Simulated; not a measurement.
# A T-MoS2 monolayer in a cell of 3 units: does it distort?, part 3 of 5

Aim: test whether a periodic distortion survives relaxation in a T-MoS2 monolayer in a cell of 3 units, and see what it does to the bands.

DFT, PBEsol, plane-wave PAW, default files, scalar-relativistic (the session's first sound run).

So far, gap on the k-mesh (eV): step 3 (relaxation) 0.801.

## Step 4: Effective bands

The supercell folds the bands of 3 small cells together. Projecting each state on the small cell's wave vectors undoes that and gives the initial-state part of what angle-resolved photoemission maps, without matrix elements.

input.yaml

```yaml
crystal:
  lattice:
    - [4.7565, 2.746166555, 0.0]
    - [-4.7565, 2.746166555, 0.0]
    - [0.0, 0.0, 18.0574983333]
  atoms:
    - { symbol: S, position: [-0.0177810447, 0.6500665153, 0.5875926089] }
    - { symbol: S, position: [0.6675834751, 0.0208754341, 0.5876514877] }
    - { symbol: S, position: [0.35297011, 0.3353980676, 0.5876151704] }
    - { symbol: Mo, position: [0.282165162, 0.9500990443, 0.5002496144] }
    - { symbol: Mo, position: [0.0531745487, 0.3356019197, 0.5002500415] }
    - { symbol: Mo, position: [0.6676838704, 0.7211397317, 0.5002385069] }
    - { symbol: S, position: [0.3343326596, 0.668956186, 0.4088627796] }
    - { symbol: S, position: [0.6676483545, 0.3355835334, 0.4337334383] }
    - { symbol: S, position: [0.0010335545, 0.0023171179, 0.4088531122] }
kpoints:
  mp_grid: { grid: [12, 12, 1] }
scf:
  occupations: { method: fermi_dirac, width: 0.02 }
  n_extra_bands: 11
hamiltonian:
  xc: pbesol
  pseudopotentials: { kind: paw }
output:
  forces: true
  write_potential: true
  volumetric_format: []
  efg: { contact_densities: true }
  dos:
    projected: true
    de: 0.05
    e_range: [-30, 12]
    method: { smearing: { sigma: 0.15, scheme: gaussian } }
  eigenstates:
    kpoints:
      - [0.0, 0.0, 0.0]
      - [-0.05, 0.0, 0.0]
      - [-0.1, 0.0, 0.0]
      - [-0.15, 0.0, 0.0]
      - [-0.2, 0.0, 0.0]
      - [-0.25, 0.0, 0.0]
      # [... 39 more points ...]
      - [0.0, -0.1, 0.0]
      - [0.0, -0.05, 0.0]
    e_range: [-4.0, 2.5]
    unfold: { supercell_matrix: [[2, 1, 0], [-1, 1, 0], [0, 0, 1]] }
```

Started as:

```bash
dft run input.yaml --threads 4 --pin off --max-ram 12288MiB --backend cpu --events-out ev --progress --plain --runs-dir out
```

Numbers of over 12 decimals in the logs are rounded to 6 here.

What it wrote:

```text
[...]
Mo: output.efg is read without spin–orbit coupling, which moves field gradients at and beside such atoms by some per cent and up to a factor of two; PAW files take it under magnetization.noncollinear and magnetization.spin_orbit
[...]
Crystal: 9 atoms, lattice volume = 471.739 Å³
Basis set: ecut = 420 eV, 9187 PW (Γ), exchange–correlation on 80×80×250 points (8 copies of the dense FFT grid, shifted against one another)
Bands: 50, of which v1, the nominal top of the filled ones, is band 39 counted from 1 (38 counted from 0)
Symmetry: 1 space group operations
[...]
k-points: 74 of 144 (time reversal used)
[...]
SCF iter   1: F=—  HF=-20008.670901 eV  |F-HF|=—  |Δ(HF+E_count)|=         —  Δρ=5.91e-3  dr2=1.95e-1  ethr=1.77e-3  ⟨swp⟩=8.9  Hψ=18995  notcnv=0  defer=2
[...]
SCF iter  10: F=-20008.641918 eV  HF=-20008.641918 eV  |F-HF|=1.26e-8  |Δ(HF+E_count)|=   2.02e-7  Δρ=1.45e-6  dr2=2.46e-8  ethr=1.28e-10  ⟨swp⟩=19.9  Hψ=32194  notcnv=0
SCF 1 converged in 10 iterations: F = -20008.641918 eV  dr2 = 2.46e-8
[...]
SCF converged after 10 iterations
Free energy (F): -20008.641918 eV
[...]
Internal energy: -20008.641918 eV  (E = F + TS)
E sigma→0 (E₀):  -20008.641918 eV
Fermi energy:    0.061316 eV
[...]
--- Forces (eV/Å), atoms counted from 1 ---
  atom   1  S     -0.00418899     0.00064160     0.01130642
  atom   2  S      0.00151237     0.00302806    -0.00022428
  atom   3  S     -0.00403923     0.00820472     0.00725997
  atom   4  Mo     0.00073380    -0.00594212    -0.00487881
  atom   5  Mo     0.00266196    -0.00171117    -0.00369323
  atom   6  Mo     0.00168709    -0.00255464     0.00072528
  atom   7  S      0.00176137    -0.00114189    -0.00714210
  atom   8  S     -0.00057943     0.00194714     0.00126391
  atom   9  S      0.00044546    -0.00247401    -0.00462815
  max |Σ_I F_I| component: 1.10e-5 eV/Å
--- PAW observables at the nuclei: V_zz in 10²¹ V/m², potentials from the cell's mean, atoms counted from 1 ---
  atom   1  S  V_zz =   -10.851790   η = 0.0741   by run symmetry: allowed
            electrostatic potential = -1624.840270 V   contact ρ = 19705.038710 e/Å³
  atom   2  S  V_zz =   -10.847506   η = 0.0740   by run symmetry: allowed
            electrostatic potential = -1624.839216 V   contact ρ = 19705.045952 e/Å³
  atom   3  S  V_zz =   -10.852792   η = 0.0741   by run symmetry: allowed
            electrostatic potential = -1624.839735 V   contact ρ = 19705.042008 e/Å³
  atom   4  Mo V_zz =    -7.764888   η = 0.2408   by run symmetry: allowed
            electrostatic potential = -6339.762467 V   contact ρ = 594307.358199 e/Å³
  atom   5  Mo V_zz =    -7.763927   η = 0.2396   by run symmetry: allowed
            electrostatic potential = -6339.762110 V   contact ρ = 594307.357903 e/Å³
  atom   6  Mo V_zz =    -7.763063   η = 0.2386   by run symmetry: allowed
            electrostatic potential = -6339.761074 V   contact ρ = 594307.354274 e/Å³
  atom   7  S  V_zz =    -6.873072   η = 0.0012   by run symmetry: allowed
            electrostatic potential = -1624.891366 V   contact ρ = 19704.737934 e/Å³
  atom   8  S  V_zz =    -2.689947   η = 0.0021   by run symmetry: allowed
            electrostatic potential = -1625.942303 V   contact ρ = 19701.752132 e/Å³
  atom   9  S  V_zz =    -6.870497   η = 0.0013   by run symmetry: allowed
            electrostatic potential = -1624.891301 V   contact ρ = 19704.738920 e/Å³
--- Band table (eV; the first three rows and the last of 74) ---
  k-point 0: bands = [... 35 lower, -0.7645, -0.7640, -0.3258, -0.3233, 0.4817, 0.9483, 0.9499, 1.4345, ... 7 higher]
  k-point 1: bands = [... 35 lower, -0.8541, -0.8071, -0.4078, -0.3645, 0.4778, 0.9696, 1.0200, 1.4670, ... 7 higher]
  k-point 2: bands = [... 35 lower, -1.0170, -0.8626, -0.6099, -0.3919, 0.4965, 1.0356, 1.1518, 1.5707, ... 7 higher]
  k-point 73: bands = [... 35 lower, -1.4177, -1.1033, -0.9653, -0.7250, 0.8510, 1.2802, 1.3754, 1.8049, ... 7 higher]
```

It took 84 s on 4 threads of Arm Neoverse V2, shared host; peak memory 1.7 GiB.

Numbers from this step:

| Quantity | Value |
| --- | --- |
| Fermi energy | 0.06132 eV |
| gap on the k-mesh | 0.8010 eV |
| zero of energy | valence-band maximum |
| share of occupied states in no projected shell | 0.0108 of the occupied states in the window |

A(k,E), total over k along the path and E. Zero: valence-band maximum.

Ten even steps from '0' (0.07 eV⁻¹) to '9' (4.26 eV⁻¹), each cell a mean:
```
233221111221111221133222222332
321111111111111111112222211123
111111111221111222100111111211
111112344321222333432222221111
121111123455455332233210111221
110122221112321111100000110011
222100000111111110000000001222
000000000000000000000000000000
000000000000100000000000000000
111100000125652100000000000111
112121122244445432111000011211
322222344569996443111111112223
011133456563236534421111221110
000002221231012443332233210000
111101112533233334334433212111
000011123200100211243211221000
000022223000000022222244210000
000221022100000011344211321000
002211221210001343212321233200
133113433333234333211123223331
553234343235664222344443322355
953331111112421110012210013359
```
Columns: k along the path (Å⁻¹) from 0 to 3.13; rows upwards: E (eV) from -3.31 to 2.58.

Peaks of A(k,E) at the labelled points: for each region the eleven nearest the zero at most, each over 6 % of that point's highest, and the highest may be left out; weight and spread sum the levels within three half widths or 0.3 eV, so near peaks share levels. Peaks of the spectral function:

| point | weight on | E (eV) | A (1/eV) | weight near the peak | rms spread of levels (eV) |
| --- | --- | --- | --- | --- | --- |
| K | total | -3.16 | 5.629 | 2.845 | 0.144 |
| K | total | -1.38 | 0.762 | 0.22 | 0 |
| K | total | -0.46 | 1.813 | 0.606 | 0.042 |
| K | total | 0 | 1.238 | 0.346 | 0.001 |
| K | total | 0.8 | 1.596 | 0.464 | 0 |
| K | total | 1.26 | 1.483 | 0.419 | 0.001 |
| K | total | 1.76 | 1.241 | 0.336 | 0 |
| K | total | 2.28 | 2.666 | 0.816 | 0 |
| Γ | total | -3.26 | 2.175 | 1.13 | 0.112 |
| Γ | total | -2.88 | 4.005 | 1.429 | 0.101 |
| Γ | total | -1.38 | 1.897 | 0.56 | 0 |
| Γ | total | -0.46 | 4.849 | 1.788 | 0.05 |
| Γ | total | 0 | 4.434 | 1.307 | 0.001 |
| Γ | total | 0.82 | 0.52 | 0.072 | 0 |
| Γ | total | 1.26 | 3.792 | 1.161 | 0.001 |
| Γ | total | 1.76 | 1.271 | 0.329 | 0 |
| Γ | total | 2.28 | 1.292 | 0.368 | 0 |
| M | total | -2.82 | 2.941 | 1.074 | 0.051 |
| M | total | -1.9 | 2.461 | 0.912 | 0.076 |
| M | total | -1.12 | 2.495 | 0.971 | 0.057 |
| M | total | -0.78 | 0.794 | 0.226 | 0.069 |
| M | total | -0.42 | 0.609 | 0.247 | 0.118 |
| M | total | 1.18 | 0.531 | 0.129 | 0 |
| M | total | 1.66 | 1.548 | 0.55 | 0.048 |
| M | total | 2.12 | 1.761 | 0.496 | 0 |

Edge weights, by row:

| state (among the solved points) | E (eV) | k1 | k2 | k3 | weight |
| --- | --- | --- | --- | --- | --- |
| valence top | 0 | 0 | 0 | 0 | 0.653 |
| valence top | 0 | 0.6667 | 0.6667 | 0 | 0.173 |
| valence top | 0 | 0.3333 | 0.3333 | 0 | 0.173 |
| conduction bottom | 0.801 | 0.7222 | 0.6667 | 0 | 0.441 |
| conduction bottom | 0.801 | 0.3889 | 0.3333 | 0 | 0.441 |
| conduction bottom | 0.801 | 0.0556 | 0 | 0 | 0.117 |

The DOS has structure finer than the step of the table below, so its rows give means over 0.5 eV, whole bins alone (the curve runs from -16.1 to 4.01 eV). Peaks (eV: height): total -3.69: 11.1, -2.89: 11.7, -0.69: 10.3, 2.71: 13.3; S 3p -4.89: 6.37, -3.69: 6.84, -2.89: 6.73, -0.79: 5.82; Mo 4d -2.89: 4.43, -0.59: 4.74, 1.61: 4.72, 2.71: 8.89; S 3s -12.39: 7.13, -11.79: 4.80; Mo 5s -13.99: 0.560, -5.49: 0.286, 1.51: 0.143, 2.71: 0.119.

* holds the states left over by the projection beside any projected weight of its own. The DOS by E, zero at the valence-band maximum; means over each step; values in states/eV/cell:

| E (eV) | total | S 3p | Mo 4d | S 3s | Mo 5s | Mo 5p* |
| --- | --- | --- | --- | --- | --- | --- |
| -15.0 | 0 | 0 | 0 | 0 | 0 | 0 |
| -14.5 | 0.132 | 0.00218 | 3.9e-4 | 0.0731 | 0.0557 | 1.7e-4 |
| -14.0 | 1.32 | 0.0327 | 0.00825 | 0.768 | 0.501 | 0.00538 |
| -13.5 | 1.86 | 0.0745 | 0.0468 | 1.23 | 0.497 | 0.0163 |
| -13.0 | 5.23 | 0.160 | 0.465 | 4.14 | 0.399 | 0.0611 |
| -12.5 | 8.42 | 0.197 | 1.26 | 6.58 | 0.295 | 0.0724 |
| -12.0 | 5.37 | 0.112 | 0.576 | 4.50 | 0.126 | 0.0545 |
| -11.5 | 1.67 | 0.0314 | 0.148 | 1.45 | 0.0157 | 0.0210 |
| -11.0 | 2.2e-4 | 0 | 2.6e-5 | 1.8e-4 | 9.5e-7 | 2.3e-6 |
| -10.5 | 0 | 0 | 0 | 0 | 0 | 0 |
| -10.0 | 0 | 0 | 0 | 0 | 0 | 0 |
| -9.5 | 0 | 0 | 0 | 0 | 0 | 0 |
| -9.0 | 0 | 0 | 0 | 0 | 0 | 0 |
| -8.5 | 0 | 0 | 0 | 0 | 0 | 0 |
| -8.0 | 0 | 0 | 0 | 0 | 0 | 0 |
| -7.5 | 0 | 0 | 0 | 0 | 0 | 0 |
| -7.0 | 1.9e-5 | 1.1e-5 | 0 | 0 | 1.6e-6 | 0 |
| -6.5 | 0.371 | 0.223 | 0.112 | 0.00213 | 0.0297 | 0.00424 |
| -6.0 | 2.60 | 1.54 | 0.807 | 0.0422 | 0.176 | 0.0320 |
| -5.5 | 5.15 | 2.93 | 1.76 | 0.155 | 0.237 | 0.0697 |
| -5.0 | 8.68 | 5.31 | 2.84 | 0.219 | 0.149 | 0.161 |
| -4.5 | 6.29 | 4.06 | 1.77 | 0.193 | 0.141 | 0.126 |
| -4.0 | 7.71 | 4.66 | 2.35 | 0.404 | 0.150 | 0.153 |
| -3.5 | 8.98 | 5.39 | 2.87 | 0.438 | 0.104 | 0.178 |
| -3.0 | 8.58 | 5.07 | 3.09 | 0.213 | 0.0426 | 0.165 |
| -2.5 | 7.81 | 5.02 | 2.34 | 0.234 | 0.0495 | 0.165 |
| -2.0 | 5.27 | 3.69 | 1.25 | 0.178 | 0.0278 | 0.115 |
| -1.5 | 5.38 | 3.64 | 1.44 | 0.140 | 0.0325 | 0.118 |
| -1.0 | 6.67 | 4.06 | 2.36 | 0.0877 | 0.0242 | 0.135 |
| -0.5 | 8.07 | 3.79 | 4.02 | 0.0736 | 0.0367 | 0.148 |
| 0.0 | 2.45 | 0.822 | 1.55 | 0.0153 | 0.0114 | 0.0447 |
| 0.5 | 0.301 | 0.0887 | 0.206 | 2.4e-4 | 8.6e-4 | 0.00519 |
| 1.0 | 3.24 | 1.17 | 1.96 | 0.0135 | 0.0232 | 0.0664 |
| 1.5 | 7.43 | 3.24 | 3.85 | 0.0602 | 0.114 | 0.170 |
| 2.0 | 4.75 | 1.30 | 3.25 | 0.0414 | 0.0389 | 0.123 |
| 2.5 | 7.55 | 2.07 | 5.02 | 0.0966 | 0.0611 | 0.296 |
| 3.0 | 6.47 | 2.05 | 3.85 | 0.177 | 0.0536 | 0.338 |
| 3.5 | 4.74 | 1.95 | 2.24 | 0.173 | 0.0429 | 0.323 |

This run's widths, added to any smearing of the DOS itself: Gaussian 0.3 eV, Lorentzian 0.1 eV plus 0.03 an eV of depth. Intensity against binding energy, zero at the valence-band maximum; values in % of the maximum within 13 eV:

| binding energy (eV) | 21.2 eV | 60 eV | 100 eV | 1486.7 eV | 5950 eV |
| --- | --- | --- | --- | --- | --- |
| -1 | 1.45 | 1.48 | 1.33 | 1.23 | 0.479 |
| 0 | 38.0 | 29.9 | 18.8 | 28.2 | 9.12 |
| 1 | 67.6 | 70.5 | 67.7 | 54.0 | 18.3 |
| 2 | 46.6 | 59.9 | 66.8 | 40.5 | 15.3 |
| 3 | 85.0 | 92.4 | 90.1 | 69.8 | 25.3 |
| 4 | 69.7 | 80.8 | 82.8 | 61.4 | 25.3 |
| 5 | 74.9 | 84.0 | 84.6 | 62.4 | 23.4 |
| 6 | 25.1 | 28.7 | 29.0 | 21.3 | 8.66 |
| 7 | 2.34 | 2.96 | 3.03 | 2.43 | 1.25 |
| 8 | 0.918 | 1.51 | 1.60 | 1.48 | 1.03 |
| 9 | 0.528 | 1.40 | 1.53 | 1.64 | 1.40 |
| 10 | 0.350 | 2.06 | 2.32 | 2.78 | 2.66 |
| 11 | 0.251 | 6.22 | 7.19 | 9.29 | 9.40 |
| 12 | - | 51.2 | 58.8 | 75.5 | 76.7 |
| 13 | - | 46.3 | 53.8 | 69.0 | 71.4 |
| 14 | - | 12.1 | 14.9 | 17.9 | 20.1 |
| 15 | - | 2.30 | 2.73 | 3.33 | 3.54 |
| 16 | - | 1.01 | 1.18 | 1.43 | 1.46 |

Maxima picked by a test of local sharpness, so broad peaks and shoulders can be missing; peaks within 0.45 eV of a curve's cut are left out. Valence peaks, by row:

| photon energy (eV) | binding energy (eV) | height (% of the maximum within 13 eV) | main shell | its share (%) |
| --- | --- | --- | --- | --- |
| 21.2 | 4.965 | 75.62 | Mo 4d | 70.49 |
| 21.2 | 3.665 | 84.58 | Mo 4d | 70.15 |
| 21.2 | 2.815 | 92.77 | Mo 4d | 73.27 |
| 21.2 | 0.6154 | 100 | Mo 4d | 80.59 |
| 60 | 12.47 | 69.6 | S 3s | 81.69 |
| 60 | 4.915 | 85.66 | S 3p | 59.92 |
| 60 | 3.665 | 97.87 | S 3p | 58.16 |
| 60 | 2.815 | 100 | S 3p | 56.45 |
| 60 | 0.6654 | 93.11 | Mo 4d | 50.57 |
| 100 | 12.47 | 78.16 | S 3s | 93.42 |
| 100 | 4.915 | 87.05 | S 3p | 88.91 |
| 100 | 3.665 | 100 | S 3p | 85.99 |
| 100 | 2.815 | 96.74 | S 3p | 87.91 |
| 100 | 1.315 | 66.19 | S 3p | 90.17 |
| 100 | 0.7654 | 80.98 | S 3p | 87.92 |
| 1487 | 12.47 | 100 | S 3s | 85.83 |
| 1487 | 4.915 | 63.18 | Mo 4d | 58.2 |
| 1487 | 3.665 | 74.49 | Mo 4d | 55.3 |
| 1487 | 2.815 | 75.74 | Mo 4d | 62.29 |
| 1487 | 0.6154 | 76.77 | Mo 4d | 72.87 |
| 5950 | 12.47 | 100 | S 3s | 93.81 |
| 5950 | 4.915 | 23.69 | Mo 4d | 47.19 |
| 5950 | 3.665 | 30.48 | Mo 4d | 41.1 |
| 5950 | 2.815 | 27.15 | Mo 4d | 52.85 |
| 5950 | 0.6154 | 25.21 | Mo 4d | 67.48 |

From the valence-band maximum. The planar mean, electrostatic potential by z:

z (Å), planar mean, electrostatic potential (eV) and a bar from the least value:
```
      0.0        5.8 ##############################
      0.5        5.8 ##############################
      1.0        5.8 ##############################
      1.5        5.8 ##############################
      2.0        5.8 ##############################
      2.5        5.8 ##############################
      3.0        5.8 ##############################
      3.5        5.8 ##############################
      4.0        5.8 ##############################
      4.5        5.8 ##############################
      5.0        5.8 ##############################
      5.5        5.8 ##############################
      6.0        5.4 #############################
      6.5        3.5 ###########################
      7.0       -2.8 ###################
      7.5       -7.1 ##############
      8.0       -6.8 ##############
      8.5      -12.0 ########
      9.0      -18.6 
      9.5      -12.4 ########
     10.0       -6.2 ###############
     10.5       -8.0 #############
     11.0       -5.4 ################
     11.5        2.5 ##########################
     12.0        5.1 #############################
     12.5        5.6 ##############################
     13.0        5.7 ##############################
     13.5        5.8 ##############################
     14.0        5.8 ##############################
     14.5        5.8 ##############################
     15.0        5.8 ##############################
     15.5        5.8 ##############################
     16.0        5.8 ##############################
     16.5        5.8 ##############################
     17.0        5.8 ##############################
     17.5        5.8 ##############################
```

Shapes are the site's partial DOS without matrix elements, which overweights lines from ligand s bands. The intensity by emission energy less the core level's binding energy, zero at the valence-band maximum; read off at these points; values in % of the unpolarised maximum:

| emission energy less the core level's binding energy (eV) | S K-beta | S K-beta, E along x | S K-beta, E along y | S K-beta, E along z | S L2,3 | Mo L-beta2 |
| --- | --- | --- | --- | --- | --- | --- |
| -16.0 | 0.500 | 0.494 | 0.494 | 0.512 | 1.42 | 3.00 |
| -15.0 | 0.733 | 0.717 | 0.717 | 0.767 | 3.83 | 4.68 |
| -14.0 | 1.50 | 1.48 | 1.48 | 1.56 | 20.0 | 8.71 |
| -13.0 | 2.91 | 2.98 | 2.98 | 2.77 | 75.9 | 16.3 |
| -12.0 | 2.77 | 2.71 | 2.71 | 2.88 | 82.4 | 17.6 |
| -11.0 | 1.70 | 1.68 | 1.68 | 1.73 | 13.8 | 11.3 |
| -10.0 | 1.76 | 1.79 | 1.79 | 1.69 | 2.73 | 8.52 |
| -9.0 | 2.45 | 2.55 | 2.55 | 2.26 | 1.28 | 9.28 |
| -8.0 | 4.12 | 4.42 | 4.42 | 3.53 | 0.779 | 13.2 |
| -7.0 | 10.2 | 11.7 | 11.7 | 7.10 | 0.614 | 24.0 |
| -6.0 | 38.0 | 44.4 | 44.4 | 25.1 | 1.72 | 49.1 |
| -5.0 | 80.8 | 85.7 | 85.7 | 70.9 | 4.53 | 78.5 |
| -4.0 | 95.0 | 86.1 | 86.1 | 113 | 7.97 | 94.6 |
| -3.7 | 98.7 | 88.9 | 88.9 | 118 | 8.75 | 97.8 |
| -3.3 | 100.0 | 95.5 | 95.5 | 109 | 7.21 | 99.9 |
| -3.0 | 99.8 | 99.6 | 99.6 | 100 | 5.87 | 99.4 |
| -2.0 | 85.0 | 78.0 | 78.0 | 99.2 | 4.20 | 88.6 |
| -1.0 | 76.4 | 63.3 | 63.4 | 103 | 2.33 | 88.2 |
| 0.0 | 34.1 | 27.5 | 27.6 | 47.2 | 0.692 | 65.8 |
| 1.0 | 7.27 | 6.22 | 6.23 | 9.37 | 0.123 | 29.1 |

Recipe: projected DOS times atomic cross section and asymmetry factor (linear light, 54.7° from the polarisation), occupied states only, Fermi edge at 20 K, a Lorentzian width of 0.1 eV growing by 0.03 eV per eV of binding energy, and a resolution of 0.3 eV. Each atom is damped by exp[−depth/(λ cos θ)], θ = 0° from the normal, λ from the universal curve. Curves are cut 10 eV under the photon energy, above any shell that the free atom's threshold puts out of reach, or at the lower edge of the window: 11.1 eV at 21.2 eV, 16.1 eV at 60 eV, 16.1 eV at 100 eV, 16.1 eV at 1486.7 eV and 16.1 eV at 5950 eV. A star in tables and legends marks shells that hold the states left over by the projection (1.1 % of the filled ones), a stand-in for orbitals that the files don't project on. Matrix elements of the solid and inelastic losses aren't modelled, nor non-dipole terms, which matter above 3 keV.

Share of each shell in the spectrum's area (%), by photon energy:

| shell | 21.2 eV | 60 eV | 100 eV | 1486.7 eV | 5950 eV |
| --- | --- | --- | --- | --- | --- |
| S 3s | 0.0 | 20.2 | 25.6 | 34.3 | 62.6 |
| S 3p | 27.7 | 45.7 | 67.5 | 21.4 | 11.2 |
| Mo 5s | 0.0 | 0.3 | 0.4 | 1.1 | 4.0 |
| Mo 4d | 72.2 | 33.7 | 6.5 | 43.0 | 21.8 |

Cross sections used, in Mb an electron:

| shell | 21.2 eV | 60 eV | 100 eV | 1486.7 eV | 5950 eV |
| --- | --- | --- | --- | --- | --- |
| S 3s | - | 0.19 | 0.12 | 9.8e-4 | 3.4e-5 |
| S 3p | 1.1 | 0.18 | 0.13 | 2.5e-4 | 2.5e-6 |
| Mo 5s | 0.022 | 0.023 | 0.014 | 2.2e-4 | 1.5e-5 |
| Mo 4d | 5.0 | 0.24 | 0.021 | 8.4e-4 | 8.0e-6 |

States with weight above 0.08 nearest the zero at K of the zone, within the window kept, -3.6 to 2.8 eV (levels that the program groups as degenerate share a row):

| E (eV) | weight, total |
| --- | --- |
| -1.37 | 0.22 |
| -0.54 | 0.13 |
| -0.44 | 0.24 |
| -0.44 | 0.24 |
| 0.00 | 0.17 |
| 0.00 | 0.17 |
| 0.81 | 0.46 |
| 1.27 | 0.21 |
| 1.27 | 0.21 |
| 1.76 | 0.34 |

States with weight above 0.08 nearest the zero at Γ of the zone, within the window kept, -3.6 to 2.8 eV (levels that the program groups as degenerate share a row):

| E (eV) | weight, total |
| --- | --- |
| -1.37 | 0.56 |
| -0.54 | 0.74 |
| -0.44 | 0.52 |
| -0.44 | 0.52 |
| 0.00 | 0.65 |
| 0.00 | 0.65 |
| 1.27 | 0.58 |
| 1.27 | 0.58 |
| 1.76 | 0.33 |
| 2.29 | 0.18 |

States with weight above 0.08 nearest the zero at M of the zone, within the window kept, -3.6 to 2.8 eV (levels that the program groups as degenerate share a row):

| E (eV) | weight, total |
| --- | --- |
| -1.90 | 0.67 |
| -1.73 | 0.24 |
| -1.21 | 0.45 |
| -1.09 | 0.53 |
| -0.78 | 0.12 |
| -0.64 | 0.11 |
| -0.40 | 0.14 |
| 1.17 | 0.13 |
| 1.60 | 0.27 |
| 1.70 | 0.28 |

The largest force component on a free atom is 0.011 eV/Å, so the atoms are at rest for these settings too.

[end of part 3 of 5]

[Logs are printed without paths, hosts, clocks, repeated set-up lines and the standing remarks that a program may print on its own settings, such as how far it seeks lower states.]

[Hosts, paths, dates, database ids (printed as entryN), source tags and the programs' standing remarks are cut or masked in the printed files.]

[Maps of the electrostatic potential energy from the program leave out the sawtooth potential of an applied field or a dipole correction, so their vacuum need not be flat; work functions include it.]
